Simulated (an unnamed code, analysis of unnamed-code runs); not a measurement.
## Formation energy and levels of the vacancy V_O (site 2) in Li3VO4 (Pmn2_1)

Aim: at which Fermi levels does V_O (site 2) in Li3VO4 (Pmn2_1) change its charge? The model is a cell of 32 host atoms with 1 O taken out.

Method: place-levels on LDA runs: charge-transition levels and formation energies with image-charge correction and potential alignment at the atomic sites, in the unnamed code.

## 1. The structure

The cell holds 31 atoms: 12 Li, 4 V and 15 O. Cell: a = 7.181 Å, b = 7.841 Å, c = 8.166 Å, α = 53.3°, β = 61.0°, γ = 65.7°. It derives from Li3VO4 (space group Pmn2_1). Nearest the centre at fractional (0.623, 0.987, 0.513): V15 at 1.70 Å, Li4 at 1.92 Å, Li6 at 1.92 Å, Li10 at 1.94 Å, O30 at 2.76 Å, O24 at 2.81 Å, O25 at 2.81 Å, Li9 at 2.89 Å.

Screening for the image-charge correction: ε∞ = (3.25, 3.13, 3.33), ε0 = (6.65, 6.29, 7.70), from a response run on this crystal (DFPT, PBEsol) at that run's own cell.

The cell's shortest repeat is 7.2 Å.

## 2. What was run first

A transition level is the Fermi level at which two charge states cost the same, so each charge needs its own total energy, at its own relaxed structure.

Each atom starts 0.08 Å or so off its site in a random direction: a symmetric start keeps its symmetry, and would miss off-centre moves and Jahn–Teller distortions. Forces are taken at the zone centre alone. The cell holds 1 electron fewer than the neutral one, with a uniform background that keeps it neutral on the whole. The electron count is odd, so at least one spin is unpaired; this run locks the moment at 1 μB.

The sampling was tested on the host first: at the k-points planned (1x1x1 Gamma-centred) its energy lies 0.008 eV an atom from the dense-mesh value, under the bound of 0.02 eV set for this test; that bounds the host's error, not the defect's.

One of the inputs; charge, spin and start change from state to state.

Contents of qp1_M1.relax_smeared/input.yaml:

```yaml
crystal:
  lattice:
    - [0.0, 5.3281041, 4.81457782]
    - [6.18849639, 0.0, 4.81457782]
    - [6.18849639, 5.3281041, 0.0]
  atoms:
    - { symbol: Li, position: [0.21530831, 0.79555645, 0.45186855] }
    - { symbol: Li, position: [0.71530831, 0.29555645, 0.95186855] }
    - { symbol: Li, position: [0.29555645, 0.21530831, 0.03726669] }
    - { symbol: Li, position: [0.79555645, 0.71530831, 0.53726669] }
    - { symbol: Li, position: [0.04813145, 0.46273331, 0.28469169] }
    - { symbol: Li, position: [0.54813145, 0.96273331, 0.78469169] }
    - { symbol: Li, position: [0.46273331, 0.54813145, 0.20444355] }
    - { symbol: Li, position: [0.96273331, 0.04813145, 0.70444355] }
    - { symbol: Li, position: [0.34032445, 0.67096593, 0.82903407] }
    - { symbol: Li, position: [0.84032445, 0.17096593, 0.32903407] }
    - { symbol: Li, position: [0.17096593, 0.34032445, 0.65967555] }
    - { symbol: Li, position: [0.67096593, 0.84032445, 0.15967555] }
    - { symbol: V, position: [0.08521513, 0.91628244, 0.08371756] }
    - { symbol: V, position: [0.58521513, 0.41628244, 0.58371756] }
    - { symbol: V, position: [0.41628244, 0.08521513, 0.41478487] }
    - { symbol: V, position: [0.91628244, 0.58521513, 0.91478487] }
    - { symbol: O, position: [0.10247483, 0.00879144, 0.21827505] }
    - { symbol: O, position: [0.60247483, 0.50879144, 0.71827505] }
    - { symbol: O, position: [0.40996994, 0.23874982, 0.76125018] }
    - { symbol: O, position: [0.90996994, 0.73874982, 0.26125018] }
    - { symbol: O, position: [0.32954133, 0.78172495, 0.99120856] }
    - { symbol: O, position: [0.82954133, 0.28172495, 0.49120856] }
    - { symbol: O, position: [0.00879144, 0.60247483, 0.67045867] }
    - { symbol: O, position: [0.50879144, 0.10247483, 0.17045867] }
    - { symbol: O, position: [0.28172495, 0.32954133, 0.39752517] }
    - { symbol: O, position: [0.78172495, 0.82954133, 0.89752517] }
    - { symbol: O, position: [0.12265741, 0.48736882, 0.01263118] }
    - { symbol: O, position: [0.62265741, 0.98736882, 0.51263118] }
    - { symbol: O, position: [0.48736882, 0.62265741, 0.37734259] }
    - { symbol: O, position: [0.98736882, 0.12265741, 0.87734259] }
    - { symbol: O, position: [0.23874982, 0.90996994, 0.59003006] }
    - { symbol: O, position: [0.73874982, 0.40996994, 0.09003006] }
  supercell: [1, 1, 1]
  defects: [{ vacancy: 27 }]
total_charge: 1
basis:
  ecutwfc: 420
  xc_grid: 2
hamiltonian:
  xc: lda
kpoints:
  mp_grid: { grid: [1, 1, 1] }
magnetization:
  spin_polarized: true
  initial_magnetization: 1
  spin_locking: { lock_magnetization: hard }
scf:
  occupations: { method: fermi_dirac, width: 0.01 }
  max_iter: 60
output:
  forces: true
  charged_corrections: { epsilon: [3.25, 3.13, 3.33], static_epsilon: [6.65, 6.29, 7.7] }
relax:
  f_tol: 0.01
  max_steps: 80
  random_displacement: { amplitude: 0.08, seed: 7 }
checkpoint:
  write: "../qp1_M1.relax_smeared.run"
  compress: false
  write_wavefunctions: true
  write_every: 100000
```

Launch:

```sh
> dft run input.yaml --threads 4 --pin off --max-ram 7536MiB --backend cpu --events-out ev --progress --plain --runs-dir out
```

The run of this state that the levels use, under LDA:

Contents of qp1_M1.point/input.yaml:

```yaml
crystal:
  checkpoint: "../qp1_M1.relax_smeared.run"
  host: checkpoint
total_charge: 1
basis:
  ecutwfc: 420
  xc_grid: 2
hamiltonian:
  xc: lda
kpoints:
  mp_grid: { grid: [1, 1, 1] }
magnetization:
  spin_polarized: true
  initial_magnetization: 1
  spin_locking: { lock_magnetization: hard }
scf:
  occupations: { method: fermi_dirac, width: 0.01 }
  max_iter: 60
output:
  forces: true
  eigenvalues: true
  charged_corrections:
    epsilon: [3.25, 3.13, 3.33]
    static_epsilon: [6.65, 6.29, 7.7]
    defect_position: [0.622657, 0.987369, 0.512631]
  eigenstates: { localisation: true }
  populations: true
  efg: {}
  band_densities: [{ bands: [v1, v1] }, { bands: [c1, c1] }]
  write_density: true
  write_potential: true
  volumetric_format: npy
checkpoint:
  write: "../qp1_M1.point.run"
  compress: false
  write_wavefunctions: false
  write_every: 100000
```

Relaxations under LDA at the zone centre alone; times on 4 threads of Intel Xeon Platinum 8559C (Emerald Rapids), shared host:

| charge | moment (μB) | occupations | outcome | steps | largest displacement against the far atoms (Å) | time |
| --- | --- | --- | --- | --- | --- | --- |
| +1 | 1 | fermi-dirac | converged | 8 | 0.52 | 8.9 s |
| 0 | 0 | fermi-dirac | converged | 7 | 0.19 | 4.3 s |

Single points under LDA at the zone centre alone; times on 4 threads of Intel Xeon Platinum 8559C (Emerald Rapids), shared host:

| charge | moment (μB) | occupations | outcome | time |
| --- | --- | --- | --- | --- |
| +1 | 1 | fermi-dirac | converged | 5.7 s |
| 0 | 0 | fermi-dirac | converged | 1.1 s |

Distances (Å) from the ideal centre to the nearest atoms after relaxation with LDA:

| charge | moment (μB) | 1. | 2. | 3. | 4. | 5. | 6. |
| --- | --- | --- | --- | --- | --- | --- | --- |
| 0 | 0 | V 1.89 | Li 2.01 | Li 2.02 | Li 2.04 | O 2.71 | O 2.82 |
| +1 | 1 | V 1.89 | Li 2.17 | Li 2.19 | Li 2.43 | O 2.72 | O 2.86 |

## 3. Placing the levels, LDA

A charged cell interacts with its images and the background, and its potential has another zero than the host's. place-levels removes the first by a point-charge model, screened by the static dielectric constant since the ions have relaxed around the charge, and the second by comparing potentials at atoms far from the defect.

The host is a run of the defect-free crystal in the same cutoffs, grids and k-points, so that basis and sampling errors cancel in part in the differences. Its band edges come from a run of the primitive cell that searches the zone for them. Chemical potentials are energies per atom of O (O2 molecule), run with the same functional and cutoff.

Contents of levels.point.yaml:

```yaml
host:
  run: host.point.run
  levels_from: { run: edges.point.run }
states: [qp1_M1.point.run, q0.point.run]
geometry_from:
  qp1_M1.point.run: qp1_M1.relax_smeared.run
  q0.point.run: q0.relax_smeared.run
  host.point.run: host.relax.run
chemical_potentials:
  O:
    energy: -552.351713
    dataset: "<sha256 of the dataset>"
epsilon: [3.25, 3.13, 3.33]
static_epsilon: [6.65, 6.29, 7.7]
vertical:
  - { from: qp1_M1.point.run, to: qp1_M1.point_neutral.run }
```

Launch:

```sh
> dft place-levels levels.point.yaml -- --threads 4 --pin off --max-ram 7536MiB
```

The log of the run:

```text
[... repeated set-up lines and file paths are left out, and long positions are rounded to six places ...]
(+1/0) 2.583 eV above the valence edge, 1.528 eV under the conduction edge
formation energy of charge +1: +3.350 eV with the Fermi level at the valence edge
formation energy of charge 0: +5.933 eV with the Fermi level at the valence edge
vertical +1 to 0: no energy, since no alignment is typed
  the change from vertical[0].from (qp1_M1.point.run) to vertical[0].to (qp1_M1.point_neutral.run): by its spins about the atoms it stands at 0.390 0.103 0.399, with an rms radius of about 1.7 Å (0.9 1.0 1.0 Å across the planes of the cell's vectors); [...]
  edges by lda of host.levels_from (edges.point.run), its mesh sampled to repeats of 26.64 Å (the valence edge +0.137 eV and the conduction edge -0.039 eV from those of the host's own run), gap 4.111 eV; the host is sampled to repeats of 7.18 Å
  the defect's cells are sampled to repeats of 7.18 Å, like sampling
  charge +1: -22230.3015 eV with its correction of +0.147 eV, at epsilon [6.65, 6.29, 7.7], aligned at sites: -0.2968 eV, mean over 10 atomic sites at or beyond 3.59 Å from the host's site at [0.6226, 0.9908, 0.5092] by the defect at [0.6227, 0.9874, 0.5126], [...]
  charge 0: +0.000 eV for its dipole among its images, +0.000 omitted
  of states[0] (qp1_M1.point.run): its only k-point is the zone centre, where a defect's energies can be off by tenths of an eV or more: see "From the zone centre to a mesh" in the quickstart; [...]
  of states[1] (q0.point.run): its only k-point is the zone centre, where a defect's energies can be off by tenths of an eV or more: see "From the zone centre to a mesh" in the quickstart; [...]
  of vertical[0].from (qp1_M1.point.run): its only k-point is the zone centre, where a defect's energies can be off by tenths of an eV or more: see "From the zone centre to a mesh" in the quickstart; [...]
  of vertical[0].to (qp1_M1.point_neutral.run): its only k-point is the zone centre, where a defect's energies can be off by tenths of an eV or more: see "From the zone centre to a mesh" in the quickstart; [...]
```

It took 0.15 s on 4 threads of Intel Xeon Platinum 8559C (Emerald Rapids), shared host.

Levels between the charges placed, in eV above the valence top:

|  | gap (eV) | (+1/0) |
| --- | --- | --- |
| LDA | 4.11 | 2.58 |

Corrections by state:

| charge | moment (μB) | image terms and alignment (eV) | band filling (eV) | ε used | over the lowest of its charge, as the program ranks them, band filling apart (eV) |
| --- | --- | --- | --- | --- | --- |
| +1 | 1.0 | 0.147 | - | principal values (6.29, 6.65, 7.70) | 0.000 |
| 0 | 0.0 | 0.000 | - | - | 0.000 |

The charged structures listed were also run neutral, and place-levels reads from each pair, by the potential or the spins, how wide the charge is by which they differ; that can be the carrier of either run.

| charge | rms radius (Å) | spread where it is widest against the cell (Å) | wide from (Å) | reading |
| --- | --- | --- | --- | --- |
| +1 | 1.7 | 0.97 | 1.07 | narrow |

The neutral runs of these pairs need not share the spin of the lowest neutral state, and very wide values only mean spread over the cell.

From the program's caveats on the states, each cut to its opening words:

- charge +1 (1 μB), 0: its only k-point is the zone centre, where a defect's energies can be off by tenths of an eV or more
- charge +1 (1 μB): its alignment with the host at atomic sites is doubtful: the mean over the far sites moves by +0.1086 eV from their farther parts to their nearer, more than [...]
- charge +1 (1 μB): its displacements don't fall off away from the defect: farther atoms stand 0.067 Å off the host's places
- charge +1 (1 μB): it set out from the moments of a save, which an earlier run chose
- charge +1 (1 μB): flagged: stability check not made
- charge 0: its displacements don't fall off away from the defect: farther atoms stand 0.028 Å off the host's places

Chemical potentials of the elements' reference phases, run alike. Formation energies (elemental references), with the Fermi level at the valence top and at the conduction bottom (gap 4.11 eV):

| charge | at valence top (eV) | at conduction bottom (eV) | correction included (eV) |
| --- | --- | --- | --- |
| +1 | 3.35 | 7.46 | 0.15 |
| 0 | 5.93 | 5.93 | 0.00 |

(Fermi level (eV), lowest formation energy (eV)): (0.00, 3.35), (0.37, 3.72), (0.75, 4.10), (1.12, 4.47), (1.49, 4.84), (1.87, 5.22), (2.24, 5.59), (2.62, 5.93), (2.99, 5.93), (3.36, 5.93), (3.74, 5.93), (4.11, 5.93)

## 4. Outcome

```json
{"gap of the host": "4.11 eV (LDA)", "level (plus 1/0)": "2.58 eV above the valence top", "lowest of the charges placed, just above the valence top (0.02 eV)": "+1", "lowest of the charges placed, just below the conduction bottom (0.02 eV)": "0", "lowest formation energy at mid-gap of the charges run, elemental references": "5.41 eV"}
```

Of the charges placed (0 and +1), the lowest changes at 2.58 eV (+1/0) above the valence top, in a gap of 4.11 eV. Charges above +1 and below 0 were not placed, so these runs say nothing of levels that involve them. States placed: +1 at 1 μB; 0 at 0 μB. Other spin states or structures, where not listed, weren't placed. The program doubts the alignment of potentials for at least one state, a sign that the cell is small. What this leaves open: sampling at the zone centre alone can move energies of charged and open-shell states by tenths of an eV or more in cells of this size; the images are only 7.2 Å apart; LDA makes the gap too small and tends to spread out bound carriers; where a gas molecule sets a chemical potential or the host's formation energy, its binding is uncorrected.

[Logs are printed without paths, hosts, clocks, repeated set-up lines and the standing remarks that a program may print on its own settings, such as how far it seeks lower states.]

[Hosts, paths, dates, database ids (printed as entryN), source tags and the programs' standing remarks are cut or masked in the printed files.]

[Where a table of states has a column of steps, it counts the stored structures, which are thinned; the runs took as many ionic steps or more.]

[A defect's name tells the site on which it was built; relaxed atoms can leave that site.]

[For some hosts the program warned that the k-mesh of the response run may be too coarse for force constants and the static dielectric constant; such warnings are not shown here.]
